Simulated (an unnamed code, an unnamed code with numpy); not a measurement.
# Strain and the band edges of SiO2, part 2 of 2

Wanted: volume and shear deformation potentials of SiO2, with elastic constants from the same runs. The cell was relaxed beforehand at this level; its volume lies 1.0 % over that of the starting entry.

unnamed code; DFT PBEsol, scalar-relativistic, plane waves, PAW; PAW set soft_1.

So far, gap on the ground-state mesh (eV): step 2 (tighter thresholds) 5.50; step 3 (curvature at the band edges) 5.50.

### 7. Strained cell: along x, -0.5 %

The opposite sign, so that central differences cancel the even orders.

The cell differs from the one that the last finished run ended in (α 136.0 → 136.4°; other edges change by under 0.2 %).

Input file input.yaml:

```yaml
crystal:
  lattice:
    - [-2.6192436362, 4.7896855067, 4.4599090723]
    - [2.6192436362, -4.7896855067, 4.4599090723]
    - [2.6192436362, 4.7896855067, -4.4599090723]
  atoms:
    - { symbol: Si, position: [0.929158712, 0.8446587901, 0.0844999219] }
    - { symbol: Si, position: [0.7398411317, 0.1553412099, 0.5844999219] }
    - { symbol: Si, position: [0.070841288, 0.1553412099, 0.9155000781] }
    - { symbol: Si, position: [0.2601588683, 0.8446587901, 0.4155000781] }
    - { symbol: O, position: [0.1310145953, 0.8810145953, 0.25] }
    - { symbol: O, position: [0.8689854047, 0.1189854047, 0.75] }
    - { symbol: O, position: [0.7917709993, 0.5, 0.7917709993] }
    - { symbol: O, position: [0.2082290007, 0.0, 0.7082290007] }
    - { symbol: O, position: [0.2082290007, 0.5, 0.2082290007] }
    - { symbol: O, position: [0.7917709993, 0.0, 0.2917709993] }
    - { symbol: O, position: [0.0, 0.0, 0.0] }
    - { symbol: O, position: [0.5, 0.0, 0.5] }
kpoints:
  mp_grid: { grid: [4, 4, 4] }
hamiltonian:
  xc: pbesol
  pseudopotentials: { kind: paw, paw: { folder: soft_1 }, xc_functional: pbe }
scf:
  occupations: { method: gaussian, width: 0.01 }
  n_extra_bands: 11
output:
  forces: true
  stress: true
  eigenvalues: true
  eigenstates: { kpoints: [[0.0, 0.0, 0.0], [0.0, 0.0, 0.0]] }
  write_potential: true
  volumetric_format: npy
basis:
  ecutwfc: 600.0
relax:
  adjacent_minimum: "off"
  f_tol: 0.002
  max_steps: 30
```

Started as:

```
$ dft run input.yaml --threads 4 --pin off --max-ram 16384MiB --backend cpu --events-out ev --progress --plain --runs-dir out
```

Numbers of over 12 decimals in the logs are rounded to 6 here.

The program printed:

```text
[...]
Crystal: 12 atoms, lattice volume = 223.805 Å³
Basis set: ecut = 600 eV, 7489 PW (Γ), exchange–correlation on 120×120×120 points (8 copies of the dense FFT grid, shifted against one another)
Bands: 43, of which v1, the nominal top of the filled ones, is band 32 counted from 1 (31 counted from 0)
Symmetry: 8 space group operations
[...]
- { symbol: Si, position: [0.260387, 0.845019, 0.415368] }
    - { symbol: O, position: [0.131653, 0.881653, 0.25] }
    - { symbol: O, position: [0.868347, 0.118347, 0.75] }
    - { symbol: O, position: [0.791558, 0.5, 0.791558] }
    - { symbol: O, position: [0.208442, 0.0, 0.708442] }
    - { symbol: O, position: [0.208442, 0.5, 0.208442] }
    - { symbol: O, position: [0.791558, 2.7755575615628914e-17, 0.291558] }
    - { symbol: O, position: [0, 0.0, 0] }
    - { symbol: O, position: [0.5, 0.0, 0.5] }
[key lines of the parts left out:]
SCF converged after 2 iterations
Free energy (F): -6986.444709 eV
Fermi energy:    2.135420 eV
P = ⅓ Tr σ = 0.5738 GPa (5.738 kbar)
```

Wall time 28 s (4 threads of Arm Neoverse V1, shared host); peak memory 0.87 GiB; 1.8 min of CPU time.

Relaxation path:

| step | energy less that of the first step (eV) | largest force component (eV/Å) |
| --- | --- | --- |
| 1 | 0.0000 | 0.1662 |
| 2 | -0.0009 | 0.0973 |
| 3 | -0.0015 | 0.0129 |
| 4 | -0.0015 | 0.0008 |
| 5 | -0.0015 | 0.0008 |

The run keeps the 8 symmetry operations that it works with, so distortions that break them were not tested.

The relaxed structure:

```xyz
12
Lattice="-2.6192 4.7897 4.4599 2.6192 -4.7897 4.4599 2.6192 4.7897 -4.4599" Properties=species:S:1:pos:R:3 pbc="T T T"
Si    0.0000    0.8107    7.5374
Si    0.0000    5.6004    1.3824
Si    2.6192    3.9790   -3.0775
Si    2.6192   -0.8107    3.0775
O     2.6192   -2.3948    3.4043
O     0.0000    7.1845    1.0556
O     1.3096    5.1878    2.2300
O     1.3096    4.3916   -2.2300
O     1.3096   -0.3981    2.2300
O    -1.3096    5.1878    2.2300
O     0.0000    0.0000    0.0000
O     0.0000    4.7897    0.0000
```

From the run's Fermi level; bands 1 to 32 are filled. Levels at the listed points:

| k1 | k2 | k3 | band 30 (eV) | band 31 (eV) | band 32 (eV) | band 33 (eV) | band 34 (eV) | band 35 (eV) |
| --- | --- | --- | --- | --- | --- | --- | --- | --- |
| 0 | 0 | 0 | -3.449 | -3.235 | -2.752 | 2.752 | 5.786 | 5.863 |
| 0 | 0 | 0 | -3.449 | -3.235 | -2.752 | 2.752 | 5.786 | 5.863 |

From the first step to the last the energy fell by 0.002 eV, and the largest move was 0.006 Å (O6 and 1 other atom alike).

### 8. Strained cell: along y, +0.5 %

A stretch along y gives the potentials and stresses for that axis.

The cell differs from the one that the last finished run ended in (a 7.049 → 7.070 Å, b 7.049 → 7.070 Å, c 7.049 → 7.070 Å, β 94.4 → 94.2°, γ 101.5 → 101.8°).

Edit input.yaml of step 7 so:

```diff
@@ -2,5 +2,5 @@
   lattice:
-    - [-2.6192436362, 4.7896855067, 4.4599090723]
-    - [2.6192436362, -4.7896855067, 4.4599090723]
-    - [2.6192436362, 4.7896855067, -4.4599090723]
+    - [-2.6324056646, 4.8136339343, 4.4599090723]
+    - [2.6324056646, -4.8136339343, 4.4599090723]
+    - [2.6324056646, 4.8136339343, -4.4599090723]
   atoms:
```

The program printed:

```text
[...]
Crystal: 12 atoms, lattice volume = 226.054 Å³
Basis set: ecut = 600 eV, 7553 PW (Γ), exchange–correlation on 120×120×120 points (8 copies of the dense FFT grid, shifted against one another)
Bands: 43, of which v1, the nominal top of the filled ones, is band 32 counted from 1 (31 counted from 0)
Symmetry: 8 space group operations
[...]
- { symbol: Si, position: [0.259820, 0.845364, 0.414456] }
    - { symbol: O, position: [0.133550, 0.883550, 0.250000] }
    - { symbol: O, position: [0.866450, 0.116450, 0.75] }
    - { symbol: O, position: [0.794070, 0.500000, 0.794070] }
    - { symbol: O, position: [0.205930, 0.0, 0.705930] }
    - { symbol: O, position: [0.205930, 0.500000, 0.205930] }
    - { symbol: O, position: [0.794070, 0.0, 0.294070] }
    - { symbol: O, position: [0, 0, 0] }
    - { symbol: O, position: [0.5, 0, 0.5] }
[key lines of the parts left out:]
SCF converged after 6 iterations
Free energy (F): -6986.447214 eV
Fermi energy:    2.052129 eV
P = ⅓ Tr σ = -0.3094 GPa (-3.094 kbar)
```

The job ended after 30 s (4 threads; peak memory 0.88 GiB).

From the run's Fermi level; bands 1 to 32 are filled. Levels at the listed points:

| k1 | k2 | k3 | band 30 (eV) | band 31 (eV) | band 32 (eV) | band 33 (eV) | band 34 (eV) | band 35 (eV) |
| --- | --- | --- | --- | --- | --- | --- | --- | --- |
| 0 | 0 | 0 | -3.449 | -3.2 | -2.749 | 2.749 | 5.774 | 5.818 |
| 0 | 0 | 0 | -3.449 | -3.2 | -2.749 | 2.749 | 5.774 | 5.818 |

The relaxation ends 0.4 meV an atom lower, with a largest force component of 4.5e-4 eV/Å.

### 9. Strained cell: along y, -0.5 %

The opposite sign, so that central differences cancel the even orders.

The cell differs from the one that the last finished run ended in (a 7.070 → 7.038 Å, b 7.070 → 7.038 Å, c 7.070 → 7.038 Å, α 136.3 → 136.1°, β 94.2 → 94.8°, γ 101.8 → 101.4°).

Edit input.yaml of step 8 so:

```diff
@@ -2,5 +2,5 @@
   lattice:
-    - [-2.6324056646, 4.8136339343, 4.4599090723]
-    - [2.6324056646, -4.8136339343, 4.4599090723]
-    - [2.6324056646, 4.8136339343, -4.4599090723]
+    - [-2.6324056646, 4.7657370792, 4.4599090723]
+    - [2.6324056646, -4.7657370792, 4.4599090723]
+    - [2.6324056646, 4.7657370792, -4.4599090723]
   atoms:
```

The program printed:

```text
[...]
Crystal: 12 atoms, lattice volume = 223.805 Å³
Basis set: ecut = 600 eV, 7461 PW (Γ), exchange–correlation on 120×120×120 points (8 copies of the dense FFT grid, shifted against one another)
Bands: 43, of which v1, the nominal top of the filled ones, is band 32 counted from 1 (31 counted from 0)
Symmetry: 8 space group operations
[...]
- { symbol: O, position: [0.128340, 0.878340, 0.250000] }
    - { symbol: O, position: [0.871660, 0.121660, 0.75] }
    - { symbol: O, position: [0.789415, 0.5, 0.789415] }
    - { symbol: O, position: [0.210585, -5.551115123125783e-17, 0.710585] }
    - { symbol: O, position: [0.210585, 0.5, 0.210585] }
    - { symbol: O, position: [0.789415, 2.7755575615628914e-17, 0.289415] }
    - { symbol: O, position: [0, 0, 0] }
    - { symbol: O, position: [0.5, 0, 0.5] }
[key lines of the parts left out:]
SCF converged after 2 iterations
Free energy (F): -6986.447295 eV
Fermi energy:    2.128653 eV
P = ⅓ Tr σ = 0.2841 GPa (2.841 kbar)
```

The job ended after 32 s (4 threads; peak memory 0.87 GiB; 2 min of CPU time).

From the run's Fermi level; bands 1 to 32 are filled. Levels at the listed points:

| k1 | k2 | k3 | band 30 (eV) | band 31 (eV) | band 32 (eV) | band 33 (eV) | band 34 (eV) | band 35 (eV) |
| --- | --- | --- | --- | --- | --- | --- | --- | --- |
| 0 | 0 | 0 | -3.477 | -3.217 | -2.752 | 2.752 | 5.805 | 5.835 |
| 0 | 0 | 0 | -3.477 | -3.217 | -2.752 | 2.752 | 5.805 | 5.835 |

The relaxation ends 0.4 meV an atom lower, with a largest force component of 0.0019 eV/Å.

### 10. Strained cell: along z, +0.5 %

A stretch along z gives the potentials and stresses for that axis.

The cell differs from the one that the last finished run ended in (a 7.038 → 7.068 Å, b 7.038 → 7.068 Å, c 7.038 → 7.068 Å).

Edit input.yaml of step 9 so:

```diff
@@ -2,5 +2,5 @@
   lattice:
-    - [-2.6324056646, 4.7657370792, 4.4599090723]
-    - [2.6324056646, -4.7657370792, 4.4599090723]
-    - [2.6324056646, 4.7657370792, -4.4599090723]
+    - [-2.6324056646, 4.7896855067, 4.4822086177]
+    - [2.6324056646, -4.7896855067, 4.4822086177]
+    - [2.6324056646, 4.7896855067, -4.4822086177]
   atoms:
```

The program printed:

```text
[...]
Crystal: 12 atoms, lattice volume = 226.054 Å³
Basis set: ecut = 600 eV, 7545 PW (Γ), exchange–correlation on 120×120×120 points (8 copies of the dense FFT grid, shifted against one another)
Bands: 43, of which v1, the nominal top of the filled ones, is band 32 counted from 1 (31 counted from 0)
Symmetry: 8 space group operations
[...]
- { symbol: Si, position: [0.260497, 0.844823, 0.415674] }
    - { symbol: O, position: [0.130918, 0.880918, 0.250000] }
    - { symbol: O, position: [0.869082, 0.119082, 0.750000] }
    - { symbol: O, position: [0.791913, 0.500000, 0.791913] }
    - { symbol: O, position: [0.208087, 0.0, 0.708087] }
    - { symbol: O, position: [0.208087, 0.5, 0.208087] }
    - { symbol: O, position: [0.791913, 0.0, 0.291913] }
    - { symbol: O, position: [0, 0, 0] }
    - { symbol: O, position: [0.500000, 0, 0.500000] }
[key lines of the parts left out:]
SCF converged after 5 iterations
Free energy (F): -6986.444591 eV
Fermi energy:    2.047611 eV
P = ⅓ Tr σ = -0.6419 GPa (-6.419 kbar)
```

The job ended after 22 s (4 threads; peak memory 0.88 GiB).

From the run's Fermi level; bands 1 to 32 are filled. Levels at the listed points:

| k1 | k2 | k3 | band 30 (eV) | band 31 (eV) | band 32 (eV) | band 33 (eV) | band 34 (eV) | band 35 (eV) |
| --- | --- | --- | --- | --- | --- | --- | --- | --- |
| 0 | 0 | 0 | -3.434 | -3.187 | -2.744 | 2.744 | 5.736 | 5.829 |
| 0 | 0 | 0 | -3.434 | -3.187 | -2.744 | 2.744 | 5.736 | 5.829 |

### 11. Strained cell: along z, -0.5 %

The opposite sign, so that central differences cancel the even orders.

The cell differs from the one that the last finished run ended in (a 7.068 → 7.040 Å, b 7.068 → 7.040 Å, c 7.068 → 7.040 Å, β 94.7 → 94.3°, γ 101.3 → 101.9°).

Edit input.yaml of step 10 so:

```diff
@@ -2,5 +2,5 @@
   lattice:
-    - [-2.6324056646, 4.7896855067, 4.4822086177]
-    - [2.6324056646, -4.7896855067, 4.4822086177]
-    - [2.6324056646, 4.7896855067, -4.4822086177]
+    - [-2.6324056646, 4.7896855067, 4.4376095269]
+    - [2.6324056646, -4.7896855067, 4.4376095269]
+    - [2.6324056646, 4.7896855067, -4.4376095269]
   atoms:
```

The program printed:

```text
[...]
Crystal: 12 atoms, lattice volume = 223.805 Å³
Basis set: ecut = 600 eV, 7469 PW (Γ), exchange–correlation on 120×120×120 points (8 copies of the dense FFT grid, shifted against one another)
Bands: 43, of which v1, the nominal top of the filled ones, is band 32 counted from 1 (31 counted from 0)
Symmetry: 8 space group operations
[...]
- { symbol: O, position: [0.131105, 0.881105, 0.250000] }
    - { symbol: O, position: [0.868895, 0.118895, 0.75] }
    - { symbol: O, position: [0.791624, 0.500000, 0.791624] }
    - { symbol: O, position: [0.208376, 0.0, 0.708376] }
    - { symbol: O, position: [0.208376, 0.500000, 0.208376] }
    - { symbol: O, position: [0.791624, -2.7755575615628914e-17, 0.291624] }
    - { symbol: O, position: [0, 0, 0] }
    - { symbol: O, position: [0.5, 0, 0.5] }
[key lines of the parts left out:]
SCF converged after 5 iterations
Free energy (F): -6986.444586 eV
Fermi energy:    2.132826 eV
P = ⅓ Tr σ = 0.6496 GPa (6.496 kbar)
```

Wall time 26 s (4 threads); peak memory 0.87 GiB; 92 s of CPU time.

From the run's Fermi level; bands 1 to 32 are filled. Levels at the listed points:

| k1 | k2 | k3 | band 30 (eV) | band 31 (eV) | band 32 (eV) | band 33 (eV) | band 34 (eV) | band 35 (eV) |
| --- | --- | --- | --- | --- | --- | --- | --- | --- |
| 0 | 0 | 0 | -3.492 | -3.23 | -2.756 | 2.756 | 5.792 | 5.879 |
| 0 | 0 | 0 | -3.492 | -3.23 | -2.756 | 2.756 | 5.792 | 5.879 |

### 12. Deformation potentials

Levels of different cells share no zero. Differences between bands need none; single edges are taken against the potential at the nuclei.

This step: DFT PBEsol, scalar-relativistic, plane waves, PAW; PAW set soft_1 (unnamed code with numpy post-processing).

This step gave:

```
modulus for uniform scaling (Voigt)     : 100.9 GPa
conduction volume potential             : -0.91 eV, from the electrostatic potential at the nuclei
valence volume potential                : 0.426 eV, from the electrostatic potential at the nuclei
longitudinal constants                  : 192.4, 45.7, 197.5 GPa, along x, y and z of the run's Cartesian frame, ions relaxed
effective acoustic potentials           : 1.01, 0.81 eV, electrons and holes, as the scattering model takes them: the volume part, with a shear part where a uniaxial potential or b and d were obtained; below cubic symmetry the r.m.s. over the strain directions that were run, each counted once
bulk modulus                            : 23.7 GPa
volume deformation potential of the gap : -1.336 eV, dE_gap/dlnV
```

Central differences at +-0.005; hydro per unit volume strain; mean over a degenerate set; potential at the nuclei: smooth potential under a Gaussian of 0.2 Å, mean over atoms; neither reference gives absolute potentials. Deformation, by row:

| strain | band | point | kx (Å⁻¹) | ky (Å⁻¹) | kz (Å⁻¹) | dE/d(strain), from the electrostatic potential at the nuclei (eV) | the same from the deepest semicore band (eV) | lowest branch less the mean (eV) | highest branch less the mean (eV) |
| --- | --- | --- | --- | --- | --- | --- | --- | --- | --- |
| hydro | conduction | Γ | 0 | 0 | 0 | -0.91 | - | - | - |
| hydro | valence | Γ | 0 | 0 | 0 | 0.426 | - | - | - |
| xx | conduction | Γ | 0 | 0 | 0 | -1.266 | - | - | - |
| xx | valence | Γ | 0 | 0 | 0 | -0.409 | - | - | - |
| yy | conduction | Γ | 0 | 0 | 0 | -0.29 | - | - | - |
| yy | valence | Γ | 0 | 0 | 0 | 0.379 | - | - | - |
| zz | conduction | Γ | 0 | 0 | 0 | -1.168 | - | - | - |
| zz | valence | Γ | 0 | 0 | 0 | 1.292 | - | - | - |

One per cent more volume, by uniform scaling, moves the gap of 5.50 eV by -13 meV.

### 13. Summary of results

```
modulus for uniform scaling (Voigt)     : 100.9 GPa
conduction volume potential             : -0.91 eV, from the electrostatic potential at the nuclei
valence volume potential                : 0.426 eV, from the electrostatic potential at the nuclei
longitudinal constants                  : 192.4, 45.7, 197.5 GPa, along x, y and z of the run's Cartesian frame, ions relaxed
effective acoustic potentials           : 1.01, 0.81 eV, electrons and holes, as the scattering model takes them: the volume part, with a shear part where a uniaxial potential or b and d were obtained; below cubic symmetry the r.m.s. over the strain directions that were run, each counted once
bulk modulus                            : 23.7 GPa
volume deformation potential of the gap : -1.336 eV, dE_gap/dlnV
```

**Reading.** The gap changes by -1.34 eV per unit of uniform volume strain; no pressure coefficient is given, since the simple scheme used here fails for monoclinic and triclinic cells, for very soft cells and where levels near the edge can cross. Uniform shrinking of the cell opens the gap. Differences between bands need no reference. Shifts of a single edge depend on the reference, and the one used here is not absolute. A zone-centre mode is imaginary: this structure is unstable and would distort. The PAW files were made for PBE, whichever functional acts on the valence electrons.

[Launcher and loader lines and one remark on files are left out of these logs.]

[Logs are printed without paths, hosts, clocks, repeated set-up lines and the standing remarks that a program may print on its own settings, such as how far it seeks lower states.]

[Hosts, paths, dates, database ids (printed as entryN), source tags and the programs' standing remarks are cut or masked in the printed files.]
